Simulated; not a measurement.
Records of electronic-structure calculations.

**Structural relaxation of aqueous Na+ and H2PO4-, 3.3 mol of salt per kg of water on Al(110), from a frame at 280 K (107 atoms)**

The cell holds 107 atoms: 48 Al, 21 O, 1 P, 36 H and 1 Na. Its edges and angles: a = 12.150 Å, b = 11.455 Å, c = 19.619 Å, α = 90.0°, β = 90.0°, γ = 90.0°. It derives from Al (Al(110), 4 layers of 3 x 4 atoms, a = 4.05 A). 17 H2O, 1 Na+, 1 H2PO4- placed at random, at 1.26 g/cm^3, on a fixed slab of Al(110), 4 layers of 3 x 4 atoms, a = 4.05 A, under 10 A of vacuum; overlaps pushed apart, then 10 ps at 420 K with 12-6 metals of Heinz, Vaia, Farmer and Naik (J. Phys. Chem. C 112, 17281 (2008)); Joung-Cheatham ions (J. Phys. Chem. B 112, 9020 (2008)); MMFF94 bonds, angles, torsions, charges and radii (Halgren, J. Comput. Chem. 17, 490 (1996)) in harmonic and 12-6 forms; SPC/E water (Berendsen, Grigera and Straatsma, J. Phys. Chem. 91, 6269 (1987)). Snapshot after 20 ps at 280 K and fixed volume.; then relaxed. Regions: solid, 48 atoms (48 Al); liquid, 59 atoms (21 O, 1 P, 36 H and 1 Na). Vacuum lies along c.

| Quantity | Value |
| --- | --- |
| method | Kohn-Sham DFT, r2SCAN+D3(BJ), PAW (set soft_2), plane waves |
| program | unnamed code |
| settings of one run | cutoff 500 eV, 1×1×1 k-mesh, Gaussian occupations, smearing width 0.05 eV |
| cost | 3 runs, 31 min in all on 4 threads of Intel Xeon Platinum 8488C (Sapphire Rapids), shared host (the runs of this entry) |
| notes | In doubt: warnings of the run leave room for a lower electronic state (in some of the runs), so energies may not be the lowest and differences between runs may mislead. One k-point samples the zone, so gaps and level spacings can miss the band edges. The program’s warnings: dispersion damping borrowed and xc potential rough in thin density. |
| energy change in the relaxation | -86.64 meV/atom |
| r.m.s. displacement | 0.865 Å |
| largest displacement | 1.775 Å |
| free energy per atom | -380.3516 eV/atom |
| r.m.s. force component | 0.00735 eV/Å |
| spacing of highest filled and lowest empty level | 0.3146 eV |
| wall time of the 3 DFT runs | 31 min |

Relaxation lowers the energy by 86.6 meV/atom and moves atoms by 0.86 Å r.m.s.; the r.m.s. force component goes from 0.62 to 0.0073 eV/Å. By the final cutoffs 1 of 45 bonded pairs parted and 2 joined. First to last step the energy falls by 9.270 eV; the largest move, 1.77 Å, is that of O104.

[Hosts, paths, dates, database ids (printed as entryN), source tags and the programs' standing remarks are cut or masked in the printed files.]

[The MMFF94 radii named for the starting cell were scaled by 0.96; in molecules described by MMFF94, hydrogen bound to N, O or S took a small fixed 12-6 site in their place.]
